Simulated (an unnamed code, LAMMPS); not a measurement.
# A frame of liquid 65SiO2-11Li2O-11Na2O-14SrO (mol %) from 2000 K, run at 900 K (106 atoms) in motion

Aim: follow a frame of liquid 65SiO2-11Li2O-11Na2O-14SrO (mol %) from 2000 K, run at 900 K (106 atoms) for a short time with forces from DFT, then look at structure and electrons in the last frame.

Main program and level: unnamed code; Kohn-Sham DFT, PBE, PAW (set soft_2), plane waves.

Most raw output is cut from this account.

**1. Starting point**

The cell holds 106 atoms: 24 Si, 8 Li, 8 Na, 5 Sr and 61 O. Its edges and angles: a = 11.309 Å, b = 11.309 Å, c = 11.309 Å, α = 90.0°, β = 90.0°, γ = 90.0°. 106 atoms (24 Si, 8 Li, 8 Na, 5 Sr, 61 O) placed at random at 2.67 g/cm³, melted at 4000 K for 10 ps at fixed volume with the Morse and Coulomb pair potential with partial charges (Pedone, Malavasi, Menziani, Cormack and Segre, J. Phys. Chem. B 110, 11780 (2006)). Snapshot at the end of a hold of 10 ps at 2000 K and fixed volume.

Before any run, some limits are plain. The network of bonds at the start is that of the classical potential that made the cell, and needn't be the one that DFT or experiment would give. The cell was made at 2000 K but the dynamics is set to 900 K: the trajectory isn't one at 2000 K. Sampling is at Γ alone, for a cell whose shortest periodic width is 11 Å.

**2. Making the structure**

A classical potential makes the cell.

This step: classical MD, Morse and Coulomb pair potential with partial charges (Pedone, Malavasi, Menziani, Cormack and Segre, J. Phys. Chem. B 110, 11780 (2006)) (LAMMPS 22 Jul 2025 - Update 4).

in.lmp

```
# melt-quench of Si24Li8Na8Sr5O61
units metal
atom_style charge
boundary p p p
region box block 0 11.3093 0 11.3093 0 11.3093
create_box 5 box
mass 1 28.0850   # Si
mass 2 6.9400   # Li
mass 3 22.9898   # Na
mass 4 87.6200   # Sr
mass 5 15.9990   # O
create_atoms 1 random 24 575186 NULL overlap 1.5 maxtry 2000
create_atoms 2 random 8 575193 NULL overlap 1.5 maxtry 2000
create_atoms 3 random 8 575200 NULL overlap 1.5 maxtry 2000
create_atoms 4 random 5 575207 NULL overlap 1.5 maxtry 2000
create_atoms 5 random 61 575214 NULL overlap 1.5 maxtry 2000
pair_style hybrid/overlay pedone 5.5 coul/long 8.0
pair_coeff * * coul/long
pair_coeff 1 5 pedone 0.340554 2.006700 2.100000 1   # Si-O
pair_coeff 2 5 pedone 0.001114 3.429506 2.681360 1   # Li-O
pair_coeff 3 5 pedone 0.023363 1.763867 3.006315 5   # Na-O
pair_coeff 4 5 pedone 0.019623 1.886000 3.328330 3   # Sr-O
pair_coeff 5 5 pedone 0.042395 1.379316 3.618701 22   # O-O
set type 1 charge 2.4
set type 2 charge 0.6
set type 3 charge 0.6
set type 4 charge 1.2
set type 5 charge -1.2
kspace_style pppm 1.0e-4
neigh_modify delay 0 every 1 check yes
thermo_style custom step time temp pe press density
thermo_modify norm yes
timestep 0.002
thermo 100
# [... 18 lines left out ...]
compute msd all msd com yes
thermo 1250
fix md all nvt temp 2000 2000 0.2
run 5000 post no
print "== T2000: mean square displacement over the hold $(c_msd[4]:%.2f) A^2"
unfix md
uncompute msd
write_dump all custom T2000.dump id type xs ys zs modify sort id
```

Run with:

```bash
> lmp -in in.lmp -log none -nocite
```

**3. Single point at the start**

A single point comes first, to see the forces before anything moves.

input.yaml

```yaml
crystal:
  lattice:
    - [11.3093, 0.0, 0.0]
    - [0.0, 11.3093, 0.0]
    - [0.0, 0.0, 11.3093]
  atoms:
    - { symbol: Si, position: [0.84231, 0.14193, 0.18428] }
    - { symbol: Si, position: [0.0891, 0.98231, 0.34693] }
    - { symbol: Si, position: [0.17727, 0.34857, 0.97639] }
    - { symbol: Si, position: [0.90037, 0.7533, 0.10806] }
    - { symbol: Si, position: [0.81646, 0.90668, 0.30709] }
    - { symbol: Si, position: [0.53768, 0.4396, 0.62784] }
    - { symbol: Si, position: [0.825, 0.96305, 0.54623] }
    - { symbol: Si, position: [0.2988, 0.94485, 0.65929] }
    - { symbol: Si, position: [0.98003, 0.12444, 0.94444] }
    - { symbol: Si, position: [0.46794, 0.78088, 0.3105] }
    - { symbol: Si, position: [0.73827, 0.35102, 0.80715] }
    - { symbol: Si, position: [0.02369, 0.99408, 0.70517] }
    - { symbol: Si, position: [0.58603, 0.6967, 0.55809] }
    - { symbol: Si, position: [0.02792, 0.23278, 0.38016] }
    - { symbol: Si, position: [0.24148, 0.76584, 0.43165] }
    - { symbol: Si, position: [0.07909, 0.56352, 0.5217] }
    - { symbol: Si, position: [0.41851, 0.39858, 0.89628] }
    - { symbol: Si, position: [0.42572, 0.92795, 0.89193] }
    - { symbol: Si, position: [0.84344, 0.26837, 0.55523] }
    - { symbol: Si, position: [0.21765, 0.35356, 0.24141] }
    - { symbol: Si, position: [0.12317, 0.92442, 0.08888] }
    - { symbol: Si, position: [0.03813, 0.74819, 0.76967] }
    - { symbol: Si, position: [0.57614, 0.1669, 0.89762] }
    - { symbol: Si, position: [0.73232, 0.36853, 0.29113] }
    - { symbol: Li, position: [0.44471, 0.21214, 0.61132] }
    - { symbol: Li, position: [0.89351, 0.66746, 0.58765] }
    - { symbol: Li, position: [0.97077, 0.42268, 0.05594] }
    - { symbol: Li, position: [0.19669, 0.54503, 0.78403] }
    - { symbol: Li, position: [0.94433, 0.54899, 0.91519] }
    - { symbol: Li, position: [0.55095, 0.29191, 0.15687] }
    - { symbol: Li, position: [0.58737, 0.93084, 0.5952] }
    - { symbol: Li, position: [0.34828, 0.73977, 0.0249] }
    - { symbol: Na, position: [0.51537, 0.52175, 0.37725] }
    - { symbol: Na, position: [0.69258, 0.93191, 0.97286] }
    - { symbol: Na, position: [0.30407, 0.08513, 0.40064] }
    - { symbol: Na, position: [0.7288, 0.28008, 0.06959] }
    - { symbol: Na, position: [0.3105, 0.12641, 0.80184] }
    - { symbol: Na, position: [0.2692, 0.33459, 0.52175] }
    - { symbol: Na, position: [0.04857, 0.36749, 0.73921] }
    - { symbol: Na, position: [0.34002, 0.64543, 0.69514] }
    - { symbol: Sr, position: [0.50793, 0.55552, 0.08159] }
    - { symbol: Sr, position: [0.78439, 0.59019, 0.31668] }
    - { symbol: Sr, position: [0.73438, 0.79095, 0.79655] }
    - { symbol: Sr, position: [0.19014, 0.59065, 0.0352] }
    - { symbol: Sr, position: [0.4062, 0.02248, 0.15635] }
    - { symbol: O, position: [0.44649, 0.43183, 0.75907] }
    - { symbol: O, position: [0.26966, 0.8295, 0.58728] }
    - { symbol: O, position: [0.1665, 0.01636, 0.71045] }
    - { symbol: O, position: [0.30284, 0.32018, 0.95551] }
    - { symbol: O, position: [0.14332, 0.71429, 0.83671] }
    - { symbol: O, position: [0.53127, 0.57213, 0.58807] }
    - { symbol: O, position: [0.98094, 0.96486, 0.58363] }
    - { symbol: O, position: [0.01415, 0.83087, 0.11652] }
    - { symbol: O, position: [0.81056, 0.41298, 0.89835] }
    - { symbol: O, position: [0.71588, 0.23935, 0.22473] }
    - { symbol: O, position: [0.12138, 0.45798, 0.905] }
    - { symbol: O, position: [0.07251, 0.69951, 0.61544] }
    - { symbol: O, position: [0.90779, 0.63306, 0.07274] }
    - { symbol: O, position: [0.76761, 0.33897, 0.44966] }
    - { symbol: O, position: [0.52281, 0.38314, 0.98984] }
    - { symbol: O, position: [0.96755, 0.26204, 0.50895] }
    - { symbol: O, position: [0.65164, 0.39574, 0.6963] }
    - { symbol: O, position: [0.82571, 0.82002, 0.00348] }
    - { symbol: O, position: [0.10341, 0.33273, 0.33209] }
    - { symbol: O, position: [0.36042, 0.93487, 0.77247] }
    - { symbol: O, position: [0.71805, 0.68208, 0.59792] }
    - { symbol: O, position: [0.17269, 0.63975, 0.44822] }
    - { symbol: O, position: [0.80792, 0.1117, 0.52073] }
    - { symbol: O, position: [0.9514, 0.52672, 0.48762] }
    - { symbol: O, position: [0.13598, 0.0189, 0.20398] }
    - { symbol: O, position: [0.46181, 0.23118, 0.81394] }
    - { symbol: O, position: [0.57332, 0.14768, 0.04657] }
    - { symbol: O, position: [0.95966, 0.93658, 0.33231] }
    - { symbol: O, position: [0.34336, 0.03899, 0.57331] }
    - { symbol: O, position: [0.19344, 0.8746, 0.36548] }
    - { symbol: O, position: [0.44085, 0.7613, 0.17759] }
    - { symbol: O, position: [0.62935, 0.44202, 0.26051] }
    - { symbol: O, position: [0.76541, 0.93973, 0.65983] }
    [... 22 atom lines left out ...]
    - { symbol: O, position: [0.22364, 0.83596, 0.07934] }
    - { symbol: O, position: [0.79373, 0.01713, 0.22952] }
    - { symbol: O, position: [0.46337, 0.81368, 0.94602] }
    - { symbol: O, position: [0.93457, 0.67593, 0.78839] }
    - { symbol: O, position: [0.8583, 0.12781, 0.03024] }
    - { symbol: O, position: [0.27352, 0.48122, 0.23708] }
kpoints:
  mp_grid: { grid: [1, 1, 1] }
hamiltonian:
  xc: pbe
scf:
  occupations: { method: fermi_dirac, width: 0.078 }
output:
  forces: true
```

Run with:

```bash
> dft run input.yaml --threads 4 --pin off --max-ram 8192MiB --backend cpu --events-out ev --progress --plain --runs-dir out
```

The job ended after 14 s (4 threads of Arm Neoverse V2, shared host; peak memory 1.9 GiB; 53 s of CPU time).

The run gave:

```
free energy            : -81204.7542 eV
free energy per atom   : -766.0826 eV/atom
SCF cycles             : 10
r.m.s. force component : 2.783 eV/Å
longest force          : 12.76 eV/Å
Fermi energy           : 5.791 eV
```

The r.m.s. force component of 2.8 eV/Å sets the starting point.

Length of the force by element:

```csv
element,coordination,atoms,mean length of the force (eV/Å),spread,least,most
Li,all,8,1.34,0.526,0.45,2.05
Na,all,8,2.06,1.79,0.873,6.59
O,all,61,3.76,2.37,0.869,12.8
Si,all,24,6.34,2.77,1.67,12.0
Sr,all,5,2.43,0.800,1.51,3.45
```

**4. Dynamics started at 900 K**

Without a thermostat the total energy must stay constant, which tests forces and time step. The time step is 1.0 fs.

Edit input.yaml of step 3 so:

```diff
@@ -15 +15,8 @@
   forces: true
+md:
+  timestep: 1.0
+  n_steps: 250
+  ensemble: nve
+  temperature: 900
+  initial_velocities: maxwell_boltzmann
+  seed: 4677
```

Wall time 35 min (4 threads); peak memory 2.1 GiB; 2.3 h of CPU time.

The program notes that it switched symmetry off.

Rows from the run:

```csv
time (fs),T (K),potential (meV/atom),conserved (meV/atom)
0.0,900,0.0,0.00
17.0,1739,-107.8,-0.37
33.0,1846,-121.5,-0.38
50.0,1957,-135.7,-0.34
67.0,1866,-124.1,-0.41
83.0,1901,-128.6,-0.45
100.0,1810,-116.9,-0.42
117.0,1932,-132.6,-0.47
133.0,1933,-132.7,-0.40
150.0,1777,-112.6,-0.41
167.0,1912,-130.0,-0.43
183.0,1624,-93.2,-0.42
200.0,1988,-139.7,-0.43
217.0,1867,-124.2,-0.35
233.0,2064,-149.6,-0.53
250.0,1768,-111.6,-0.39
```

Mean square displacement from the first frame to the last: Si 0.32 Å², Li 2.2 Å², Na 2.0 Å², Sr 0.31 Å², O 0.54 Å².

Table of mean square displacement by time lag:

```csv
time lag (fs),Li (Å²),Na (Å²),O (Å²),Si (Å²),Sr (Å²)
1.0,6.6e-4,2.3e-4,2.8e-4,1.7e-4,5.2e-5
6.0,0.0234,0.00828,0.00986,0.00602,0.00187
11.0,0.0748,0.0276,0.0306,0.0184,0.00629
16.0,0.147,0.0576,0.0577,0.0336,0.0133
21.0,0.232,0.0970,0.0867,0.0485,0.0227
26.0,0.320,0.144,0.115,0.0613,0.0343
32.0,0.421,0.210,0.148,0.0741,0.0510
37.0,0.495,0.269,0.175,0.0841,0.0668
42.0,0.560,0.333,0.200,0.0941,0.0839
47.0,0.616,0.398,0.223,0.104,0.102
52.0,0.664,0.465,0.242,0.115,0.121
57.0,0.706,0.533,0.257,0.124,0.139
63.0,0.751,0.613,0.272,0.135,0.161
68.0,0.786,0.679,0.283,0.143,0.179
73.0,0.818,0.745,0.295,0.152,0.195
78.0,0.848,0.808,0.308,0.161,0.211
83.0,0.874,0.870,0.321,0.170,0.226
88.0,0.897,0.931,0.334,0.179,0.239
94.0,0.919,1.00,0.349,0.188,0.254
99.0,0.936,1.06,0.360,0.195,0.264
104.0,0.953,1.12,0.371,0.201,0.273
109.0,0.973,1.18,0.382,0.207,0.281
114.0,0.999,1.23,0.392,0.213,0.287
119.0,1.03,1.29,0.403,0.218,0.290
125.0,1.09,1.36,0.415,0.223,0.293
```

Over the second half of 250 fs the temperature averages 1896 K with swings of 146 K r.m.s. The conserved energy stays within 0.70 meV/atom, peak to peak. From first frame to last Li has the largest mean square displacement, 2.2 Å² at the end; the farthest move is 2.97 Å. The mean temperature of 1896 K lies well off the 900 K of the input: without a thermostat, the energy that the start releases heats the cell. The run spans 0.25 ps, too short for its means to be equilibrium values.

**5. Distances and neighbours late in the run**

The g(r) is a mean over the second half; what follows it is taken at the last frame.

Bonds before and after, by the cutoffs listed below:

```csv
pair,bonds before,bonds after,mean before (Å),mean after (Å),spread before (Å),spread after (Å)
O-Si,96,96,1.639,1.671,0.121,0.091
O-Li,29,25,2.146,1.996,0.198,0.252
O-Na,29,27,2.369,2.381,0.255,0.208
```

Density 2.67 g/cm³, 13.65 Å³ an atom.

Mean of 14 frames. Pair distribution functions g(r), in bins of 0.2 Å:

```csv
r (Å),total,O-O,O-Si,O-Li,O-Na,O-Sr,Si-Si
1.40,0.09,0.00,0.33,0.04,0.00,0.00,0.00
1.60,2.54,0.00,9.48,0.88,0.00,0.00,0.00
1.80,1.21,0.00,3.78,2.53,0.10,0.00,0.00
2.00,0.28,0.00,0.20,1.87,0.63,0.16,0.00
2.20,0.36,0.08,0.03,1.54,1.50,1.09,0.00
2.40,0.77,1.14,0.01,0.96,1.81,2.21,0.00
2.60,1.30,2.65,0.07,0.73,1.56,2.34,0.08
2.80,1.23,2.33,0.14,0.60,1.02,1.03,1.12
3.00,1.05,1.14,0.26,0.88,1.08,0.98,3.31
3.20,0.89,0.72,0.50,0.67,0.92,0.67,2.66
3.40,0.92,0.72,0.85,0.73,1.12,0.69,0.48
3.60,0.91,0.72,1.17,0.80,0.74,0.75,0.17
3.80,0.97,0.74,1.46,0.92,0.85,0.56,0.48
4.00,1.05,0.77,1.69,1.03,0.92,0.51,0.50
4.20,1.08,0.81,1.66,1.17,1.05,0.85,0.69
4.40,0.99,0.91,1.13,1.16,1.03,1.26,0.95
4.60,1.02,1.06,0.85,1.23,1.12,1.81,1.19
4.80,1.03,1.17,0.77,0.98,1.20,1.48,1.42
5.00,1.05,1.32,0.79,0.89,0.91,1.46,1.19
5.20,1.03,1.27,0.76,0.91,1.01,1.12,1.25
5.40,0.94,1.01,0.85,0.87,0.95,0.70,1.22
5.60,0.94,0.90,0.92,0.92,0.94,0.85,1.07
```

Bonds by pair of elements; cutoffs follow the first minimum of g(r), held within bounds set by covalent radii, and pairs that aren't listed don't count as bonded:

```csv
pair A-B,cutoff (Å),bonds,mean length (Å),spread (Å),shortest (Å),B about A,A about B
O-Si,2.16,96,1.67,0.091,1.51,1.57,4
O-Li,2.58,25,2.00,0.252,1.62,0.41,3.12
O-Na,2.77,27,2.38,0.208,2.01,0.443,3.38
O-Sr,3.18,31,2.67,0.28,2.10,0.508,6.2
```

The cutoff for O-Sr falls short of the minimum of g(r), so counts run low and odd coordinations can be artefacts.

How many atoms have how many bonded neighbours:

```csv
element,mean,2,3,4,5,6,7
Li,3.12,2,3,3,0,0,0
Na,3.38,1,4,2,1,0,0
O,2.93,19,29,11,2,0,0
Si,4,0,0,24,0,0,0
Sr,6.2,0,0,0,1,2,2
```

Bond angles (no mean is given where the spread exceeds 20°):

```csv
angle,count,mean (°),spread (°)
O-Si-O,144,109,11.2
O-Sr-O,82,-,-
Si-O-Sr,39,-,-
Na-O-Si,39,105,14.7
Si-O-Si,35,136,16.1
```

Oxygen atoms by the number of network formers (Si, P, Ge, B, Al, As, Ga) bound to them:

```csv
network formers bound to O,O atoms,per cent
0,0,0
1,26,42.6
2,35,57.4
```

Network units: each former by its oxygen neighbours and how many of them bridge to another former:

```csv
former,O neighbours,bridging O,atoms
Si,4,2,10
Si,4,3,6
Si,4,4,8
```

Bond length by coordination (bonds to H left out):

```csv
element,coordination,atoms,mean bond length (Å)
Li,2,2,1.93
Li,3,3,1.97
Li,4,3,2.04
Na,2,1,2.27
Na,3,4,2.34
Na,4,2,2.43
Na,5,1,2.45
O,2,19,1.70
O,3,29,2.03
O,4,11,2.15
O,5,2,2.21
Sr,5,1,2.55
Sr,6,2,2.74
Sr,7,2,2.65
```

Rings of the network by King's shortest-path rule, up to 12 atoms, one path for each pair of neighbours; H, halogens, alkali and alkaline-earth atoms are left out, and the last column divides by all other atoms, bonded or not:

```csv
ring size (atoms),rings,per network atom
8,3,0.035
10,7,0.082
12,2,0.024
```

The O-Si-O angle averages 109° with a spread of 11°. 57 % of the oxygens bridge two formers (Si) and 43 % are non-bridging. The commonest Si unit has 4 oxygens, 2 of them shared with other formers (10 of 24 atoms). Rings of 10 atoms are the most common (58 % of those counted); sizes run from 8 to 12, where the search stops.

[end of part 1 of 2]

[Logs are printed without paths, hosts, clocks, repeated set-up lines and the standing remarks that a program may print on its own settings, such as how far it seeks lower states.]

[Hosts, paths, dates, database ids (printed as entryN), source tags and the programs' standing remarks are cut or masked in the printed files.]
